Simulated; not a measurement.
# O_i (6-fold void) (−1) in a 57-atom cell of In6TeO12 (R-3), part 2 of 3

Aim: the structure, spin and electronic states of O_i (6-fold void) in In6TeO12 (R-3) with charge −1. The model is a cell of 57 host atoms with 1 O put in.

Plane-wave PAW DFT, LDA and r2SCAN; relaxation and single points of a defect supercell at fixed charge in a uniform background.

So far: Set-up; Relaxation, LDA.

### 3. Relaxation

Level of this step: plane-wave PAW DFT, LDA; relaxation of all atoms of a defect supercell at fixed charge in a uniform background.

Each atom starts 0.05 Å or so off its site in a random direction: a symmetric start keeps its symmetry, and would miss off-centre moves and Jahn–Teller distortions. Forces are taken at the zone centre alone. The cell holds 1 electron more than the neutral one, with a uniform background that keeps it neutral on the whole. The electron count is odd, so at least one spin is unpaired; this run locks the moment at 1 μB.

The mend: a small smearing, so that levels that cross can share an electron.

qm1_M1.relax_smeared/input.yaml reads:

```yaml
crystal:
  lattice:
    - [9.38912535, 0.0, 0.0]
    - [-4.69456267, 8.13122107, 0.0]
    - [0.0, 0.0, 8.93815387]
  atoms:
    - { symbol: In, position: [0.08186484, 0.45211137, 0.31128852] }
    - { symbol: In, position: [0.41519817, 0.11877803, 0.97795518] }
    - { symbol: In, position: [0.7485315, 0.7854447, 0.64462185] }
    - { symbol: In, position: [0.2514685, 0.2145553, 0.35537815] }
    - { symbol: In, position: [0.58480183, 0.88122197, 0.02204482] }
    - { symbol: In, position: [0.91813516, 0.54788863, 0.68871148] }
    - { symbol: In, position: [0.29642014, 0.41519817, 0.02204482] }
    - { symbol: In, position: [0.62975347, 0.08186484, 0.68871148] }
    - { symbol: In, position: [0.9630868, 0.7485315, 0.35537815] }
    - { symbol: In, position: [0.0369132, 0.2514685, 0.64462185] }
    - { symbol: In, position: [0.37024653, 0.91813516, 0.31128852] }
    - { symbol: In, position: [0.70357986, 0.58480183, 0.97795518] }
    - { symbol: In, position: [0.2145553, 0.9630868, 0.64462185] }
    - { symbol: In, position: [0.54788863, 0.62975347, 0.31128852] }
    - { symbol: In, position: [0.88122197, 0.29642014, 0.97795518] }
    - { symbol: In, position: [0.11877803, 0.70357986, 0.02204482] }
    - { symbol: In, position: [0.45211137, 0.37024653, 0.68871148] }
    - { symbol: In, position: [0.7854447, 0.0369132, 0.35537815] }
    - { symbol: Te, position: [0.0, 0.0, 0.0] }
    - { symbol: Te, position: [0.33333333, 0.66666667, 0.66666667] }
    - { symbol: Te, position: [0.66666667, 0.33333333, 0.33333333] }
    - { symbol: O, position: [0.30300262, 0.47972085, 0.78256286] }
    - { symbol: O, position: [0.63633595, 0.14638752, 0.44922953] }
    - { symbol: O, position: [0.96966929, 0.81305419, 0.1158962] }
    - { symbol: O, position: [0.14638752, 0.51005157, 0.55077047] }
    - { symbol: O, position: [0.47972085, 0.17671823, 0.21743714] }
    - { symbol: O, position: [0.81305419, 0.8433849, 0.8841038] }
    - { symbol: O, position: [0.17671823, 0.69699738, 0.78256286] }
    - { symbol: O, position: [0.51005157, 0.36366405, 0.44922953] }
    - { symbol: O, position: [0.8433849, 0.03033071, 0.1158962] }
    - { symbol: O, position: [0.31028737, 0.44558428, 0.27001984] }
    - { symbol: O, position: [0.6436207, 0.11225095, 0.93668651] }
    - { symbol: O, position: [0.97695404, 0.77891761, 0.60335318] }
    - { symbol: O, position: [0.11225095, 0.46863024, 0.06331349] }
    - { symbol: O, position: [0.44558428, 0.13529691, 0.72998016] }
    - { symbol: O, position: [0.77891761, 0.80196357, 0.39664682] }
    - { symbol: O, position: [0.13529691, 0.68971263, 0.27001984] }
    - { symbol: O, position: [0.46863024, 0.3563793, 0.93668651] }
    - { symbol: O, position: [0.80196357, 0.02304596, 0.60335318] }
    - { symbol: O, position: [0.22108239, 0.19803643, 0.60335318] }
    - { symbol: O, position: [0.55441572, 0.86470309, 0.27001984] }
    - { symbol: O, position: [0.88774905, 0.53136976, 0.93668651] }
    - { symbol: O, position: [0.18694581, 0.1566151, 0.1158962] }
    - { symbol: O, position: [0.52027915, 0.82328177, 0.78256286] }
    - { symbol: O, position: [0.85361248, 0.48994843, 0.44922953] }
    - { symbol: O, position: [0.1566151, 0.96966929, 0.8841038] }
    - { symbol: O, position: [0.48994843, 0.63633595, 0.55077047] }
    - { symbol: O, position: [0.82328177, 0.30300262, 0.21743714] }
    - { symbol: O, position: [0.19803643, 0.97695404, 0.39664682] }
    - { symbol: O, position: [0.53136976, 0.6436207, 0.06331349] }
    - { symbol: O, position: [0.86470309, 0.31028737, 0.72998016] }
    - { symbol: O, position: [0.03033071, 0.18694581, 0.8841038] }
    - { symbol: O, position: [0.36366405, 0.85361248, 0.55077047] }
    - { symbol: O, position: [0.69699738, 0.52027915, 0.21743714] }
    - { symbol: O, position: [0.02304596, 0.22108239, 0.39664682] }
    - { symbol: O, position: [0.3563793, 0.88774905, 0.06331349] }
    - { symbol: O, position: [0.68971263, 0.55441572, 0.72998016] }
    - { symbol: O, position: [0.0, 1.0, 0.5] }
  host:
    repeats: [1, 1, 1]
    atoms:
      - { symbol: In, position: [0.08186484, 0.45211137, 0.31128852] }
      - { symbol: In, position: [0.41519817, 0.11877803, 0.97795518] }
      # ... 55 more atoms of the perfect host
total_charge: -1
basis:
  ecutwfc: 420
  xc_grid: 2
hamiltonian:
  xc: lda
kpoints:
  mp_grid: { grid: [1, 1, 1] }
magnetization:
  spin_polarized: true
  initial_magnetization: 1
  spin_locking: { lock_magnetization: hard }
scf:
  occupations: { method: fermi_dirac, width: 0.01 }
  max_iter: 80
output:
  forces: true
  charged_corrections:
    epsilon: [4.84, 4.84, 4.75]
    static_epsilon: [15.58, 15.58, 14.15]
    defect_position: [0.0, 1.0, 0.5]
relax:
  f_tol: 0.02
  max_steps: 80
  random_displacement: { amplitude: 0.05, seed: 9543 }
checkpoint:
  write: "../qm1_M1.relax_smeared.run"
  compress: false
  write_wavefunctions: true
  write_every: 100000
```

The run is started by

```console
> dft run input.yaml --threads 4 --pin off --max-ram 6594MiB --backend cpu --events-out ev --progress --plain --runs-dir out
```

Numbers of over 12 decimals in the logs are rounded to 6 here.

The program printed:

```text
[...]
Crystal: 58 atoms, lattice volume = 682.384 Å³
Basis set: ecut = 420 eV, 13385 PW (Γ), exchange–correlation on 128×128×120 points (8 copies of the dense FFT grid, shifted against one another)
Bands: 311, of which v1, the nominal top of the filled ones, is band 253 counted from 1 (252 counted from 0)
Symmetry: 1 space group operations
k-points: 1
[...]
Starting moments: Σ|m| = 1 μB on 58 of 58 sites
[...]
SCF iter   1: F=—  HF=-139246.215737 eV  |F-HF|=—  |Δ(HF+E_count)|=         —  Δρ=4.65e-2 (↑3.86e-2 ↓4.65e-2)  dr2=5.77e1  dr2_m=7.12e-1  M=1.000 μB ∫|m|=1.065 μB  β_m=0.30  ethr=3.10e-3  ⟨swp⟩=6.0  Hψ=2628  notcnv=0
[...]
SCF iter  16: F=-139232.929737 eV  HF=-139232.929737 eV  |F-HF|=4.65e-7  |Δ(HF+E_count)|=   2.06e-6  Δρ=6.55e-6 (↑5.96e-6 ↓6.55e-6)  dr2=7.91e-7  dr2_m=7.11e-8  M=1.000 μB ∫|m|=2.865 μB  ethr=1.98e-9  ⟨swp⟩=3.0  Hψ=1590  notcnv=0
SCF 1 converged in 16 iterations: F = -139232.929737 eV  dr2 = 7.91e-7
[...]
relax step   1: F+E_penalty+E_count = -139232.92973663 eV  Δ(F+E_penalty+E_count) = +0.000e0 eV  max|allowed force component| = 2.124e0 eV/Å  Δτ_max = 0.0000 Å  (16 SCF iters, dr2 threshold 1.00e-5 eV, accepted)
[... the SCF cycles and remarks between the steps are left out from here to the last step ...]
relax step   2: F+E_penalty+E_count = -139234.20918873 eV  Δ(F+E_penalty+E_count) = -1.279e0 eV  max|allowed force component| = 7.291e-1 eV/Å  Δτ_max = 0.1387 Å  (12 SCF iters, dr2 threshold 1.00e-4 eV, accepted)
relax step   3: F+E_penalty+E_count = -139234.74603220 eV  Δ(F+E_penalty+E_count) = -5.368e-1 eV  max|allowed force component| = 6.857e-1 eV/Å  Δτ_max = 0.2000 Å  (16 SCF iters, dr2 threshold 3.32e-5 eV, accepted)
relax step   4: F+E_penalty+E_count = -139234.92142969 eV  Δ(F+E_penalty+E_count) = -1.754e-1 eV  max|allowed force component| = 7.932e-1 eV/Å  Δτ_max = 0.1948 Å  (8 SCF iters, dr2 threshold 5.54e-5 eV, accepted)
relax step   5: F+E_penalty+E_count = -139235.16342301 eV  Δ(F+E_penalty+E_count) = -2.420e-1 eV  max|allowed force component| = 7.928e-1 eV/Å  Δτ_max = 0.0562 Å  (6 SCF iters, dr2 threshold 1.00e-4 eV, accepted)
relax step   6: F+E_penalty+E_count = -139235.41411931 eV  Δ(F+E_penalty+E_count) = -2.507e-1 eV  max|allowed force component| = 6.610e-1 eV/Å  Δτ_max = 0.2000 Å  (6 SCF iters, dr2 threshold 1.00e-4 eV, accepted)
relax step   7: F+E_penalty+E_count = -139235.61131859 eV  Δ(F+E_penalty+E_count) = -1.972e-1 eV  max|allowed force component| = 4.525e-1 eV/Å  Δτ_max = 0.1951 Å  (7 SCF iters, dr2 threshold 1.00e-4 eV, accepted)
relax step   8: F+E_penalty+E_count = -139235.73748728 eV  Δ(F+E_penalty+E_count) = -1.262e-1 eV  max|allowed force component| = 2.414e-1 eV/Å  Δτ_max = 0.2000 Å  (7 SCF iters, dr2 threshold 9.59e-5 eV, accepted)
relax step   9: F+E_penalty+E_count = -139235.81023446 eV  Δ(F+E_penalty+E_count) = -7.275e-2 eV  max|allowed force component| = 2.751e-1 eV/Å  Δτ_max = 0.2000 Å  (8 SCF iters, dr2 threshold 1.66e-5 eV, accepted)
relax step  10: F+E_penalty+E_count = -139235.76362324 eV  Δ(F+E_penalty+E_count) = +4.661e-2 eV  max|allowed force component| = 6.336e-1 eV/Å  Δτ_max = 0.2000 Å  (9 SCF iters, dr2 threshold 2.15e-5 eV, rejected (line search))
relax step  11: F+E_penalty+E_count = -139235.82067368 eV  Δ(F+E_penalty+E_count) = -1.044e-2 eV  max|allowed force component| = 2.030e-1 eV/Å  Δτ_max = 0.0975 Å  (10 SCF iters, accepted)
relax step  12: F+E_penalty+E_count = -139235.82385970 eV  Δ(F+E_penalty+E_count) = -3.186e-3 eV  max|allowed force component| = 1.410e-1 eV/Å  Δτ_max = 0.0753 Å  (7 SCF iters, dr2 threshold 2.25e-5 eV, accepted)
relax step  13: F+E_penalty+E_count = -139235.83011973 eV  Δ(F+E_penalty+E_count) = -6.260e-3 eV  max|allowed force component| = 1.538e-1 eV/Å  Δτ_max = 0.0886 Å  (7 SCF iters, dr2 threshold 9.58e-6 eV, accepted)
relax step  14: F+E_penalty+E_count = -139235.83445867 eV  Δ(F+E_penalty+E_count) = -4.339e-3 eV  max|allowed force component| = 2.783e-2 eV/Å  Δτ_max = 0.0435 Å  (7 SCF iters, dr2 threshold 1.14e-5 eV, accepted)
SCF iter   1: F=—  HF=-139235.834674 eV  |F-HF|=—  |Δ(HF+E_count)|=         —  Δρ=4.51e-4 (↑3.40e-4 ↓4.51e-4)  dr2=1.59e-3  dr2_m=2.07e-4  M=1.000 μB ∫|m|=1.119 μB  β_m=0.30  ethr=3.55e-6  ⟨swp⟩=5.0  Hψ=1505  notcnv=0  defer=107
[...]
SCF iter   7: F=-139235.835060 eV  HF=-139235.835060 eV  |F-HF|=4.45e-8  |Δ(HF+E_count)|=   8.29e-9  Δρ=1.69e-6 (↑1.59e-6 ↓1.69e-6)  dr2=6.29e-8  dr2_m=7.09e-10  M=1.000 μB ∫|m|=1.119 μB  ethr=1.98e-11  ⟨swp⟩=3.0  Hψ=1610  notcnv=0
SCF 15 converged in 7 iterations: F = -139235.835060 eV  dr2 = 6.29e-8
relax step  15: F+E_penalty+E_count = -139235.83506022 eV  Δ(F+E_penalty+E_count) = -6.015e-4 eV  max|allowed force component| = 1.353e-2 eV/Å  Δτ_max = 0.0082 Å  (7 SCF iters, accepted)
NSCF: frozen V_eff on 1 k-points
the band table was solved once a step of the walk had ended and its energy, with any forces and stress, was formed, with the checks that follow a solve (2352 applications of the Hamiltonian). They found nothing against the state; [...]
SCF converged after 7 iterations
Stability checked in part: among states of this total moment the steps that led to this state did not find it unstable. No probe was made; neither looks for a lower state of another moment (fixed_total_moment; see scf.lower_state_search)
Magnetization: 1.0000 μB (253.0000 up, 252.0000 down)
Absolute magnetization: 1.1215 μB (∫|ρ↑−ρ↓|, with the PAW one-centre terms)
[...]
Per-site moments (μB) at R_I (Å): [(-6.540911371463249e-5, 0.851387), (0.000119978, 0.854275), (0.00146749, 0.853295), [... 55 left out ...]
Free energy (F): -139235.835060 eV
[...]
Internal energy: -139235.835060 eV  (E = F + TS)
E sigma→0 (E₀):  -139235.835060 eV
Fermi energy:    10.247754 (↑ 10.278273, ↓ 10.247754) eV
[...]
--- Forces (eV/Å), atoms counted from 1 ---
  atom   1  In    -0.00018865    -0.00234493    -0.00540637
  atom   2  In     0.00370754     0.00312228    -0.00227555
  atom   3  In     0.00810336     0.00696662     0.00057807
  [... 9 atoms left out ...]
  atom  13  In    -0.00342587    -0.00544758    -0.00918119
  [... 4 atoms left out ...]
  atom  18  In    -0.00231472     0.00397419    -0.00511361
  [... 14 atoms left out ...]
  atom  33  O     -0.00250038     0.00204832    -0.00081556
  [... 2 atoms left out ...]
  atom  36  O     -0.00556252     0.00281014    -0.00635793
  [... 2 atoms left out ...]
  atom  39  O      0.00270430     0.00471955     0.00458607
  atom  40  O      0.00873908    -0.00114772     0.01352878
  [... 8 atoms left out ...]
  atom  49  O      0.00240787    -0.00431409    -0.00316449
  [... 5 atoms left out ...]
  atom  55  O     -0.00000419    -0.00569817     0.00039826
  [... 2 atoms left out ...]
  atom  58  O     -0.01205994     0.00744726    -0.00179320
  max |Σ_I F_I| component: 3.18e-5 eV/Å
[...]
--- Band table (eV) ---
[...]
--- Relaxed structure (15 steps of the walk, 14 accepted, 0 SCFs on fresh bases) ---
  F+E_penalty+E_count = -139235.83506022 eV   max|allowed force component| = 1.353e-2 eV/Å
  atoms:
    - { symbol: In, position: [0.077429, 0.450658, 0.313905] }
    - { symbol: In, position: [0.410659, 0.120648, 0.976166] }
    - { symbol: In, position: [0.766072, 0.787820, 0.637900] }
    [... 9 atoms left out ...]
    - { symbol: In, position: [0.197793, 0.978120, 0.636840] }
    [... 4 atoms left out ...]
    - { symbol: In, position: [0.785526, 0.037614, 0.349053] }
    [... 14 atoms left out ...]
    - { symbol: O, position: [0.988660, 0.754353, 0.587406] }
    [... 2 atoms left out ...]
    - { symbol: O, position: [0.782807, 0.798893, 0.390412] }
    [... 2 atoms left out ...]
    - { symbol: O, position: [0.746191, -0.005877, 0.580210] }
    - { symbol: O, position: [0.253973, 0.233974, 0.584043] }
    [... 8 atoms left out ...]
    - { symbol: O, position: [0.197732, 0.980554, 0.392234] }
    [... 5 atoms left out ...]
    - { symbol: O, position: [0.021648, 0.221746, 0.395788] }
    [... 2 atoms left out ...]
    - { symbol: O, position: [-0.019905, 1.013934, 0.637489] }
```

Run time: 2.4 min. Hardware: 4 threads of Arm Neoverse V2, shared host; peak memory 1.5 GiB.

Step by step:

```
step  energy less that of the first step (eV)  largest force component (eV/Å)
   1                                   0.0000                          2.1240
   2                                  -1.2795                          0.7291
   3                                  -1.8163                          0.6857
   4                                  -1.9917                          0.7932
   5                                  -2.2337                          0.7928
   6                                  -2.4844                          0.6610
   7                                  -2.6816                          0.4525
   8                                  -2.8078                          0.2414
   9                                  -2.8805                          0.2751
  10                                  -2.8339                          0.6336
  11                                  -2.8909                          0.2030
  12                                  -2.8941                          0.1410
  13                                  -2.9004                          0.1538
  14                                  -2.9047                          0.0278
  15                                  -2.9053                          0.0135
```

Relaxation step 10 was tried and not accepted.

The atoms that moved most (Å, from the sites as typed, ahead of the random displacement, the mean shift of all atoms taken out):

```
atom      dx      dy      dz  length
 O58  -0.254   0.110   1.225   1.256
 O39  -0.389  -0.238  -0.210   0.503
 O40   0.139   0.289  -0.176   0.366
 O33   0.224  -0.203  -0.146   0.336
In13  -0.229   0.119  -0.073   0.269
 O29   0.079   0.243  -0.079   0.267
 O45   0.169  -0.148  -0.080   0.239
 O23  -0.208  -0.048  -0.056   0.221
```

The largest force component ends at 0.0135 eV/Å, within the tolerance of 0.02 eV/Å. The energy fell by 2.91 eV, counted from the randomly displaced start.

Neighbours of O58 at the end:

```
atom  distance (Å)
In10         2.049
 In3         2.069
 O39         2.171
In13         2.231
 O40         2.408
 O33         2.519
 O52         2.733
 O27         2.755
 O55         2.804
```

(Continued in part 3 of 3.)

[Logs are printed without paths, hosts, clocks, repeated set-up lines and the standing remarks that a program may print on its own settings, such as how far it seeks lower states.]

[Hosts, paths, dates, database ids (printed as entryN), source tags and the programs' standing remarks are cut or masked in the printed files.]

[A defect's name tells the site on which it was built; relaxed atoms can leave that site.]

[For some hosts the program warned that the k-mesh of the response run may be too coarse for force constants and the static dielectric constant; such warnings are not shown here.]
